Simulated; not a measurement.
# Sb (R-3m, 2 atoms in the cell): optical mode 1 Eg against strain, fitted and tested on a withheld row

System: Sb (R-3m, 2 atoms in the cell), 2 Sb in the cell. From the study “Sb (R-3m, 2 atoms in the cell) under uniaxial strain along c”.

Method: DFT PBEsol, scalar-relativistic, plane waves, PAW; PAW set soft_1. Settings shared by all rows: cutoff 420 eV, 12×12×12 k-mesh. These are harmonic frequencies at zero temperature: anharmonic shifts, linewidths and thermal expansion are left out. Spin-orbit coupling is left out, which can matter for the heavy elements here. The PAW files were made for PBE; the program adapts parts of them to the functional of the run, but their partial waves stay those of PBE, an approximation that was not tested in this session. Only the zone centre was solved, so an instability at another wavevector cannot show here.

Optical modes are counted from below at rest and tracked from member to member by their patterns, and modes that stay within 0.3 cm⁻¹ of each other stand once; labels, where given, are those at rest; the edges not held and the atoms are relaxed in each cell; all runs use 12×12×12 k points and Methfessel-Paxton smearing of 0.2 eV.

Results; the value marked ? is withheld:

```tsv
strain (%)	optical mode 1 Eg (cm⁻¹)
-4	69.77
-3	75.70
-2	?
-1	87.21
0	92.72
1	98.05
2	103.39
3	108.43
4	112.52
```

Q: Choose a law, fit it, and give the withheld optical mode 1 Eg (strain = -2 %).

**Law.** A mode that keeps its pattern shifts smoothly with strain, linearly at first; a cubic holds the slope and its change. In symbols, ω = c0 + c1 x + c2 x² + c3 x³, x in %, with optical mode 1 Eg in cm⁻¹.

**Fit.** Least squares on 8 rows gives c0 = 92.7764, c1 = 5.5384, c2 = -0.096504 and c3 = -0.011736.

```tsv
strain (%)	computed	fit	computed − fit
-4	69.77	69.830	-0.060
-3	75.70	75.610	0.090
-1	87.21	87.153	0.057
0	92.72	92.776	-0.056
1	98.05	98.207	-0.157
2	103.39	103.373	0.017
3	108.43	108.206	0.224
4	112.52	112.635	-0.115
```

At zero strain the mode shifts by 5.54 cm⁻¹, or 5.97 %, for each percent of strain.

**Prediction.** At strain = -2 % the law predicts 81.407 cm⁻¹. The computed value is 81.54 cm⁻¹, 0.133 above the prediction (0.2 % of it). The row lies between fitted rows, so this is an interpolation. The miss is about equal to the rms residual of the fit, 0.115.

Wall times in the study that this comes from, which may hold more runs than are used here (PBEsol, Sb, 2 atoms, k-mesh 12×12×12, cutoff 420 eV), all on 4 threads of Intel Xeon at 2.50GHz (Skylake/Cascade Lake), shared host:

| run | runs | wall time |
| --- | --- | --- |
| cell relaxation | 10 | 36 to 97 s each |
| DFPT phonons | 9 | 74 s to 2 min each |

[Logs are printed without paths, hosts, clocks, repeated set-up lines and the standing remarks that a program may print on its own settings, such as how far it seeks lower states.]

[Hosts, paths, dates, database ids (printed as entryN), source tags and the programs' standing remarks are cut or masked in the printed files.]
